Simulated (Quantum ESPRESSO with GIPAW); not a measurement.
## 27Al and 7Li NMR of LiAlH4, calculated

Aim: the magnetic shielding of every site in LiAlH4.

Method: DFT, PBEsol, plane-wave PAW (pslibrary 1.0.0 recipes), scalar-relativistic, GIPAW; a patched development version of the program, in Quantum ESPRESSO with GIPAW 8.0dev (patched build).

## 1. The starting structure

The structure is monoclinic, space group C2/c (No. 15). Conventional cell: a = 6.401 Å, b = 10.427 Å, c = 4.519 Å, α = 90.00°, β = 134.05°, γ = 90.00°. Al has 4 H at 1.66 Å nearest. Nearest to Li lie 4 H at 2.03 to 2.06 Å. H has 1 Al at 1.66 Å and 1 Li at 2.03 Å nearest. Nearest to H lie 1 Al at 1.66 Å and 1 Li at 2.06 Å. Farther neighbours are not listed.

Coordinates:

```cif
data_structure
_symmetry_space_group_name_H-M 'P 1'
_symmetry_Int_Tables_number 1
_cell_length_a 6.1172
_cell_length_b 6.1172
_cell_length_c 4.5186
_cell_angle_alpha 111.332
_cell_angle_beta 111.332
_cell_angle_gamma 116.911
_cell_volume 108.36
loop_
_atom_site_label
_atom_site_type_symbol
_atom_site_fract_x
_atom_site_fract_y
_atom_site_fract_z
_atom_site_occupancy
Al1 Al 0.12527 0.87473 0.75000 1
Al2 Al 0.87473 0.12527 0.25000 1
Li3 Li 0.62760 0.37240 0.75000 1
Li4 Li 0.37240 0.62760 0.25000 1
H5 H 0.29545 0.21109 0.82292 1
H6 H 0.70455 0.78891 0.17708 1
H7 H 0.21109 0.29545 0.32292 1
H8 H 0.78891 0.70455 0.67708 1
H9 H 0.96505 0.38238 0.67907 1
H10 H 0.03495 0.61762 0.32093 1
H11 H 0.38238 0.96505 0.17907 1
H12 H 0.61762 0.03495 0.82093 1
```

The cell is a computed entry of the Materials Project; it need not be the form that is stable at ambient conditions.

This structure had its atoms relaxed beforehand (DFT, PBEsol, plane-wave PAW (pslibrary 1.0.0 recipes), Quantum ESPRESSO with GIPAW), starting from the database entry, since shieldings follow bond lengths closely.

## 2. Self-consistent run

GIPAW is a response on top of the ground state, so the wavefunctions come first. Their errors pass straight into the induced current, hence the tight threshold. No empty states are asked for: the response is solved without them. The mesh has a spacing of 0.33 Å⁻¹ at most. The PAW files were made with ld1.x from the pslibrary 1.0.0 recipes, with GIPAW reconstruction switched on.

Input file scf.in:

```
&control
  calculation = 'scf'
  prefix = 'x'
  outdir = './tmp/'
  pseudo_dir = './'
/
&system
  ibrav = 0
  nat = 12
  ntyp = 3
  ecutwfc = 55
  ecutrho = 330
  nbnd = 10
/
&electrons
  conv_thr = 1.0d-10
  mixing_beta = 0.7
  electron_maxstep = 100
/
ATOMIC_SPECIES
  Al 26.982 Al.pbesol-n-kjpaw_psl.1.0.0-gipaw.UPF
  Li 6.940 Li.pbesol-sl-kjpaw_psl.1.0.0-gipaw.UPF
  H 1.008 H.pbesol-kjpaw_psl.1.0.0-gipaw.UPF
CELL_PARAMETERS angstrom
  3.20027100 -5.21327000 0.00000000
  3.20027100 5.21327000 0.00000000
  -3.14197600 0.00000000 3.24745100
ATOMIC_POSITIONS crystal
  Al 0.12527275 0.87472725 0.75000000
  Al 0.87472725 0.12527275 0.25000000
  Li 0.62760456 0.37239544 0.75000000
  Li 0.37239544 0.62760456 0.25000000
  H 0.29545014 0.21108779 0.82291640
  H 0.70454986 0.78891221 0.17708360
  H 0.21108779 0.29545014 0.32291640
  H 0.78891221 0.70454986 0.67708360
  H 0.96504576 0.38237973 0.67907452
  H 0.03495424 0.61762027 0.32092548
  H 0.38237973 0.96504576 0.17907452
  H 0.61762027 0.03495424 0.82092548
K_POINTS automatic
  5 5 6 0 0 0
```

Run with:

```bash
> mpirun -np 4 pw.x -nk 4 -in scf.in > scf.out
```

Output:

```text
using ibrav=0 with symmetry is DISCOURAGED, use correct ibrav instead

     bravais-lattice index     =            0
     lattice parameter (alat)  =      11.5598  a.u.
     unit-cell volume          =     731.2505 (a.u.)^3
     number of atoms/cell      =           12
     number of atomic types    =            3
     number of electrons       =        20.00
     number of Kohn-Sham states=           10
     kinetic-energy cutoff     =      55.0000  Ry
     charge density cutoff     =     330.0000  Ry
     scf convergence threshold =      1.0E-10
     mixing beta               =       0.7000
     number of iterations used =            8  plain     mixing
     Exchange-correlation= SLA-PW-PSX-PSC
                           (   1   4  10   8   0   0   0)
[...]
Al                3.00    26.98200     Al( 1.00)
     Li                3.00     6.94000     Li( 1.00)
     H                 1.00     1.00800     H ( 1.00)

      4 Sym. Ops., with inversion, found ( 2 have fractional translation)
[...]
number of k points=    48
[...]
Dense  grid:    74005 G-vectors     FFT dimensions: (  72,  72,  50)

     Smooth grid:    40303 G-vectors     FFT dimensions: (  60,  60,  48)

     Initial potential from superposition of free atoms

     starting charge      19.9859, renormalised to      20.0000
     Starting wfcs are   26 randomized atomic wfcs

     Self-consistent Calculation

     iteration #  1     ecut=    55.00 Ry     beta= 0.70
     Davidson diagonalization with overlap
     ethr =  1.00E-02,  avg # of iterations =  2.0

     total energy              =    -116.13482832 Ry
     estimated scf accuracy    <       0.43190085 Ry

     iteration #  2     ecut=    55.00 Ry     beta= 0.70
     Davidson diagonalization with overlap
     ethr =  2.16E-03,  avg # of iterations =  2.0

     total energy              =    -116.17425506 Ry
     estimated scf accuracy    <       0.01098325 Ry

     iteration #  3     ecut=    55.00 Ry     beta= 0.70
     Davidson diagonalization with overlap
     ethr =  5.49E-05,  avg # of iterations =  7.4

     total energy              =    -116.19093542 Ry
     estimated scf accuracy    <       0.00124821 Ry

[...]
total energy              =    -116.19123894 Ry
[...]
iteration #  9     ecut=    55.00 Ry     beta= 0.70
     Davidson diagonalization with overlap
     ethr =  7.98E-12,  avg # of iterations =  8.8

     total energy              =    -116.19123894 Ry
     estimated scf accuracy    <          7.7E-09 Ry

     iteration # 10     ecut=    55.00 Ry     beta= 0.70
     Davidson diagonalization with overlap
     ethr =  7.98E-12,  avg # of iterations =  3.1

     End of self-consistent calculation
     [one-electron energies left out]

!    total energy              =    -116.19123894 Ry
     total all-electron energy =     -1008.547218 Ry
     estimated scf accuracy    <          7.3E-11 Ry

     The total energy is the sum of the following terms:
     one-electron contribution =     -13.68203423 Ry
     hartree contribution      =       9.39820241 Ry
     xc contribution           =     -17.61975903 Ry
     ewald contribution        =     -27.08448068 Ry
     one-center paw contrib.   =     -67.20316740 Ry

     convergence has been achieved in  10 iterations
[...]
JOB DONE.
```

Elapsed: 34 s, on 4 MPI ranks of Arm Neoverse V1, shared host; peak memory 0.68 GiB.

It converged in 10 cycles to an estimated accuracy of 7e-11 Ry, on 48 irreducible k-points.

## 3. GIPAW: job nmr

A uniform field breaks periodicity, so gipaw.x applies it as a wave of small q and takes the limit. It solves for the first-order states, builds the induced current and gets the field at each nucleus by Biot–Savart; the PAW spheres add what the smooth waves miss near the nuclei. pawproj makes the reconstruction use the PAW data sets' own projectors.

Input file nmr.in:

```
&inputgipaw
  job = 'nmr'
  prefix = 'x'
  tmp_dir = './tmp/'
  restart_mode = 'from_scratch'
  verbosity = 'low'
  q_gipaw = 0.01
  spline_ps = .true.
  conv_threshold = 1.0d-11
  use_nmr_macroscopic_shape = .false.
  pawproj(1) = .true.
  pawproj(2) = .true.
  pawproj(3) = .true.
/
```

Run with:

```bash
> mpirun -np 4 gipaw.x -in nmr.in > nmr.out
```

Output:

```text
[banner, memory and clock lines left out]
[a note of our patched build left out]

     Parallelizing q-star over 1 images

     IMPORTANT: XC functional enforced from input :
     Exchange-correlation= PBESOL
                           (   1   4  10   8   0   0   0)
     Any further DFT definition will be discarded
     Please, verify this is what you really want

[...]
projs nearly linearly dependent: l=0  n1,n2= 1, 2  s=  0.99970544
[...]
alpha_pv=     88.1494 eV

     spline_ps is .false., expect some extrapolation errors

     q-space interpolation up to    66.00 Rydberg

     GIPAW job: nmr
     NMR macroscopic correction: no
[...]
Computing the magnetic susceptibility     isolve=0    ethr=  0.1000E-10
     Starting from scratch
     k-point #    1 of    48      pool #  1    cpu time:       1.1
[...]
End of magnetic susceptibility calculation

     f-sum rule (1st term):
           -17.6683          0.0000          0.0023
            -0.0000        -17.6626          0.0000
             0.0024          0.0000        -17.6659

     f-sum rule (2nd term):
             0.0211          0.0000         -0.0000
             0.0000          0.0143         -0.0000
            -0.0002         -0.0000          0.0179

     f-sum rule (should be   -17.6500):
           -17.6472          0.0000          0.0023
            -0.0000        -17.6483          0.0000
             0.0022          0.0000        -17.6480

[... susceptibilities left out ...]
     Contributions to the NMR chemical shifts: -------------------------------

     Macroscopic shape contribution in ppm:                    0.00
             0.0000          0.0000          0.0000
             0.0000          0.0000          0.0000
             0.0000          0.0000          0.0000

     Core contribution in ppm:

     Atom  1  Al  pos: (  0.137938  0.638711  0.398155)  core sigma:         765.91
     Atom  2  Al  pos: (  0.394753 -0.638711  0.132718)  core sigma:         765.91
     Atom  3  Li  pos: (  0.137938 -0.217498  0.398155)  core sigma:           0.00
     Atom  4  Li  pos: (  0.394753  0.217498  0.132718)  core sigma:           0.00
     Atom  5  H   pos: ( -0.157675 -0.071896  0.436865)  core sigma:           0.00
     Atom  6  H   pos: (  0.690365  0.071896  0.094009)  core sigma:           0.00
     Atom  7  H   pos: (  0.099141  0.071896  0.171428)  core sigma:           0.00
     Atom  8  H   pos: (  0.433550 -0.071896  0.359446)  core sigma:           0.00
     Atom  9  H   pos: (  0.356127 -0.496568  0.360503)  core sigma:           0.00
     Atom 10  H   pos: (  0.176564  0.496568  0.170371)  core sigma:           0.00
     Atom 11  H   pos: (  0.612942  0.496568  0.095066)  core sigma:           0.00
     Atom 12  H   pos: ( -0.080251 -0.496568  0.435808)  core sigma:           0.00

     Bare contribution in ppm:

     Atom  1  Al  pos: (  0.137938  0.638711  0.398155)  bare sigma:         -10.87
[...]
Atom  2  Al  pos: (  0.394753 -0.638711  0.132718)  bare sigma:         -10.87
[...]
Atom  3  Li  pos: (  0.137938 -0.217498  0.398155)  bare sigma:          18.06
[...]
Atom  4  Li  pos: (  0.394753  0.217498  0.132718)  bare sigma:          18.06
[...]
Atom  5  H   pos: ( -0.157675 -0.071896  0.436865)  bare sigma:          20.74
[...]
Atom  6  H   pos: (  0.690365  0.071896  0.094009)  bare sigma:          20.74
[...]
Atom  7  H   pos: (  0.099141  0.071896  0.171428)  bare sigma:          20.74
[...]
Atom  8  H   pos: (  0.433550 -0.071896  0.359446)  bare sigma:          20.74
[...]
Atom  9  H   pos: (  0.356127 -0.496568  0.360503)  bare sigma:          20.83
[...]
Atom 10  H   pos: (  0.176564  0.496568  0.170371)  bare sigma:          20.83
[...]
Atom 11  H   pos: (  0.612942  0.496568  0.095066)  bare sigma:          20.83
[...]
Atom 12  H   pos: ( -0.080251 -0.496568  0.435808)  bare sigma:          20.83
[...]
Diamagnetic contribution in ppm:

     Atom  1  Al  pos: (  0.137938  0.638711  0.398155)  dia sigma:           2.31
[...]
Atom  2  Al  pos: (  0.394753 -0.638711  0.132718)  dia sigma:           2.31
[...]
Atom  3  Li  pos: (  0.137938 -0.217498  0.398155)  dia sigma:          70.70
[...]
Atom  4  Li  pos: (  0.394753  0.217498  0.132718)  dia sigma:          70.70
[...]
Atom  5  H   pos: ( -0.157675 -0.071896  0.436865)  dia sigma:           0.98
[...]
Atom  6  H   pos: (  0.690365  0.071896  0.094009)  dia sigma:           0.98
[...]
Atom  7  H   pos: (  0.099141  0.071896  0.171428)  dia sigma:           0.98
[...]
Atom  8  H   pos: (  0.433550 -0.071896  0.359446)  dia sigma:           0.98
[...]
Atom  9  H   pos: (  0.356127 -0.496568  0.360503)  dia sigma:           0.98
[...]
Atom 10  H   pos: (  0.176564  0.496568  0.170371)  dia sigma:           0.98
[...]
Paramagnetic contribution in ppm:

     Atom  1  Al  pos: (  0.137938  0.638711  0.398155)  para sigma:        -271.41
[...]
Atom  2  Al  pos: (  0.394753 -0.638711  0.132718)  para sigma:        -271.41
[...]
Atom  3  Li  pos: (  0.137938 -0.217498  0.398155)  para sigma:          -1.20
[...]
Atom  4  Li  pos: (  0.394753  0.217498  0.132718)  para sigma:          -1.20
[...]
Atom  5  H   pos: ( -0.157675 -0.071896  0.436865)  para sigma:           0.00
[...]
Atom  6  H   pos: (  0.690365  0.071896  0.094009)  para sigma:           0.00
[...]
Atom  7  H   pos: (  0.099141  0.071896  0.171428)  para sigma:           0.00
[...]
Atom  8  H   pos: (  0.433550 -0.071896  0.359446)  para sigma:           0.00
[...]
Atom  9  H   pos: (  0.356127 -0.496568  0.360503)  para sigma:           0.00
[...]
Atom 10  H   pos: (  0.176564  0.496568  0.170371)  para sigma:           0.00
[...]
Atom 11  H   pos: (  0.612942  0.496568  0.095066)  para sigma:           0.00
[...]
Atom 12  H   pos: ( -0.080251 -0.496568  0.435808)  para sigma:           0.00
[...]
Paramagnetic US occ-occ contribution in ppm:

     Atom  1  Al  pos: (  0.137938  0.638711  0.398155)  para_oo sigma:          -0.03
[...]
Atom  2  Al  pos: (  0.394753 -0.638711  0.132718)  para_oo sigma:          -0.03
[...]
Atom  3  Li  pos: (  0.137938 -0.217498  0.398155)  para_oo sigma:           0.00
[...]
Atom  4  Li  pos: (  0.394753  0.217498  0.132718)  para_oo sigma:           0.00
[...]
Atom  5  H   pos: ( -0.157675 -0.071896  0.436865)  para_oo sigma:           0.00
[...]
Atom  6  H   pos: (  0.690365  0.071896  0.094009)  para_oo sigma:           0.00
[...]
Atom  7  H   pos: (  0.099141  0.071896  0.171428)  para_oo sigma:           0.00
[...]
Atom  8  H   pos: (  0.433550 -0.071896  0.359446)  para_oo sigma:           0.00
[...]
Atom  9  H   pos: (  0.356127 -0.496568  0.360503)  para_oo sigma:           0.00
[...]
Atom 10  H   pos: (  0.176564  0.496568  0.170371)  para_oo sigma:           0.00
[...]
Atom 11  H   pos: (  0.612942  0.496568  0.095066)  para_oo sigma:           0.00
[...]
Atom 12  H   pos: ( -0.080251 -0.496568  0.435808)  para_oo sigma:           0.00
[...]
Paramagnetic US L_R Q_R contribution in ppm:

     Atom  1  Al  pos: (  0.137938  0.638711  0.398155)  para_lq sigma:           6.96
[...]
Atom  2  Al  pos: (  0.394753 -0.638711  0.132718)  para_lq sigma:           6.96
[...]
Atom  3  Li  pos: (  0.137938 -0.217498  0.398155)  para_lq sigma:          -0.09
[...]
Atom  4  Li  pos: (  0.394753  0.217498  0.132718)  para_lq sigma:          -0.09
[...]
Atom  5  H   pos: ( -0.157675 -0.071896  0.436865)  para_lq sigma:           0.00
[...]
Atom  6  H   pos: (  0.690365  0.071896  0.094009)  para_lq sigma:           0.00
[...]
Atom  7  H   pos: (  0.099141  0.071896  0.171428)  para_lq sigma:           0.00
[...]
Atom  8  H   pos: (  0.433550 -0.071896  0.359446)  para_lq sigma:           0.00
[...]
Atom  9  H   pos: (  0.356127 -0.496568  0.360503)  para_lq sigma:           0.00
[...]
Atom 10  H   pos: (  0.176564  0.496568  0.170371)  para_lq sigma:           0.00
[...]
Atom 11  H   pos: (  0.612942  0.496568  0.095066)  para_lq sigma:           0.00
[...]
Atom 12  H   pos: ( -0.080251 -0.496568  0.435808)  para_lq sigma:           0.00
[...]
Total NMR chemical shifts in ppm: ---------------------------------------
     (adopting the Simpson convention for anisotropy and asymmetry)-----------

     Atom  1  Al  pos: (  0.137938  0.638711  0.398155)  Total sigma:         492.86
           485.1190          0.0000          4.5952
             0.0000        509.1770          0.0000
            -2.8173          0.0000        484.2900

     Al      1    anisotropy:     24.47    eta:    0.1202
[...]
Atom  2  Al  pos: (  0.394753 -0.638711  0.132718)  Total sigma:         492.86
[... its tensor is left out ...]
     Atom  3  Li  pos: (  0.137938 -0.217498  0.398155)  Total sigma:          87.47
            87.4017          0.0000          0.1243
            -0.0000         87.9708         -0.0000
            -0.0110         -0.0000         87.0502

     Li      3    anisotropy:      0.74    eta:    0.7437
[...]
Atom  4  Li  pos: (  0.394753  0.217498  0.132718)  Total sigma:          87.47
[... its tensor is left out ...]
     Atom  5  H   pos: ( -0.157675 -0.071896  0.436865)  Total sigma:          21.71
            21.3302          0.4550         -0.3751
             0.3121         21.6993         -0.2974
            -0.4120         -0.3631         22.1107

     H       5    anisotropy:      1.23    eta:    0.6025
[...]
Atom  6  H   pos: (  0.690365  0.071896  0.094009)  Total sigma:          21.71
[... its tensor is left out ...]
     Atom  7  H   pos: (  0.099141  0.071896  0.171428)  Total sigma:          21.71
[... its tensor is left out ...]
     Atom  8  H   pos: (  0.433550 -0.071896  0.359446)  Total sigma:          21.71
[... its tensor is left out ...]
     Atom  9  H   pos: (  0.356127 -0.496568  0.360503)  Total sigma:          21.81
            22.2849          0.4854          0.2907
             0.4048         21.6701          0.3144
             0.3272          0.4332         21.4792

     H       9    anisotropy:      1.31    eta:    0.4233
[...]
Atom 10  H   pos: (  0.176564  0.496568  0.170371)  Total sigma:          21.81
[... its tensor is left out ...]
     Atom 11  H   pos: (  0.612942  0.496568  0.095066)  Total sigma:          21.81
[... its tensor is left out ...]
     Atom 12  H   pos: ( -0.080251 -0.496568  0.435808)  Total sigma:          21.81
[... its tensor is left out ...]
```

The job ended after 8.1 min (4 MPI ranks; peak memory 0.43 GiB).

The f-sum rule is met to 0.0028 of 17.6 (0.02 %). Converged shieldings require that this miss be small, but a small miss does not prove them.

From the symmetric part of each tensor, with principal values σ11 ≤ σ22 ≤ σ33: σ_iso is their mean, the span is σ33 − σ11 and the skew 3(σ_iso − σ22)/span. (gipaw.x prints an anisotropy in another convention.)

| site | atom no. | atoms in cell | σ_iso (ppm) | span (ppm) | skew |
| --- | --- | --- | --- | --- | --- |
| Al | 1 | 2 | 492.9 | 25.5 | 0.85 |
| Li | 3 | 2 | 87.47 | 0.93 | 0.21 |
| H(1) | 5 | 4 | 21.71 | 1.47 | 0.33 |
| H(2) | 9 | 4 | 21.81 | 1.50 | 0.51 |

The macroscopic shape term is switched off. For a spherical sample the valence susceptibility of this run would add about 3 ppm to every site, a rough estimate, since the susceptibility converges slowly and lacks part of the PAW terms. Differences within the crystal don't depend on it, but shieldings of different compounds can't be compared to better than a few ppm without it.

In this run the largest span is that of Al (site symmetry 2), with principal values 483.7, 485.7 and 509.2 ppm.

27Al and 7Li also have a quadrupolar coupling here. It is not given: on PAW files the efg job of this gipaw.x leaves out the augmentation charge of neighbouring atoms and can miss by tens of per cent.

## 4. NMR parameters by site

A shielding is counted from the bare nucleus and a shift from a reference compound, with the opposite sign. A fitted line does better than one reference, as its slope takes up part of the functional's error. For ¹H and ⁷Li, with little paramagnetic shielding, slope and scatter come mostly from geometry, vibration and the shape term.

Shifts follow from reference lines fitted to measured solids with this functional and these files. 27Al bound to N, or without O or F neighbours: δ = (541.4 − σ) / 0.839, zero at aqueous Al3+, fitted to 4 measured values, from AlCl3, AlN, AlP and KAlH4, with a scatter of 2.1 ppm r.m.s., with σ taken with the shape term of a sphere (3.4 ppm here); 7Li: δ = (87.45 − σ), zero at aqueous Li+, fitted to 8 measured values, from Li2CO3, Li2O, Li2S, Li2Si2O5, LiBr, LiCl, LiF and LiPF6, with a scatter of 0.96 ppm r.m.s., with σ taken with the shape term of a sphere (3.4 ppm here); 1H: δ = (29.71 − σ) / 1.204, zero at TMS, fitted to 11 measured values, from Ca(BH4)2, Ca(OH)2, CsH2PO4, LiBH4, LiH, MgH2, NaH, NaOH and NH4H2PO4, with a scatter of 0.61 ppm r.m.s., with σ taken with the shape term of a sphere (3.4 ppm here). Kinds of site that fitted badly were split off after the misses were seen, so the scatter is that of the points kept.

Covalently bonded atoms count as neighbours within 1.18 times the sum of their radii. Otherwise a cation's neighbours lie within 1.2 times its shortest bond (1.3 for large cations, each anion's radius taken off where they differ), and an anion's are the cations that count it.

| site | atom no. | atoms in cell | surroundings | bonds (Å) | δ_iso (ppm) |
| --- | --- | --- | --- | --- | --- |
| Al | 1 | 2 | AlH4 | 1.658 | 53.7 |
| Li | 3 | 2 | LiH8 | 2.03 to 2.26 | -3.47 |
| H(1) | 5 | 4 | bound to Al | 1.657 | 3.78 |
| H(2) | 9 | 4 | bound to Al | 1.659 | 3.70 |

The 2 H sites spread over 0.10 ppm in shielding, from H(1) (least shielded) to H(2).

Simulated spectrum, 1H MAS at 100 kHz, 9.4 T (400.2 MHz), lines broadened by 0.5 ppm; rigid lattice, with dipolar and J couplings left out: a single narrow line at 3.74 ppm.

At this broadening the 2 sites give 1 resolved isotropic line.

## 5. What came out

```json
{
  "27Al shift": "53.7 ppm",
  "7Li shift": "-3.47 ppm",
  "1H shift": "3.78, 3.70 ppm"
}
```

What this shows: 27Al has one site (AlH4), with isotropic shift 53.7 ppm. 7Li has one site (LiH8), with isotropic shift -3.47 ppm. No sound run at another cutoff or mesh is at hand, so convergence rests on the f-sum rule and on experience with these files. Hydrogen's values are less sure: spans of ¹H carry errors of some ppm on PAW files, the bulk susceptibility matters on its narrow scale, and it is treated as a fixed classical nucleus at 0 K. This build of gipaw.x prints that it is not audited and that its numbers are no references by themselves. It also reports spline_ps as false although the input sets it; why was not traced.

[Banner, clock, file and message-heading lines were taken out of the pw.x and gipaw.x logs.]

[Logs are printed without paths, hosts, clocks, repeated set-up lines and the standing remarks that a program may print on its own settings, such as how far it seeks lower states.]

[Hosts, paths, dates, database ids (printed as entryN), source tags and the programs' standing remarks are cut or masked in the printed files.]

[Where no reference line passes its bar on scatter, no shift is given, so a measured shift of this compound may stand uncompared.]
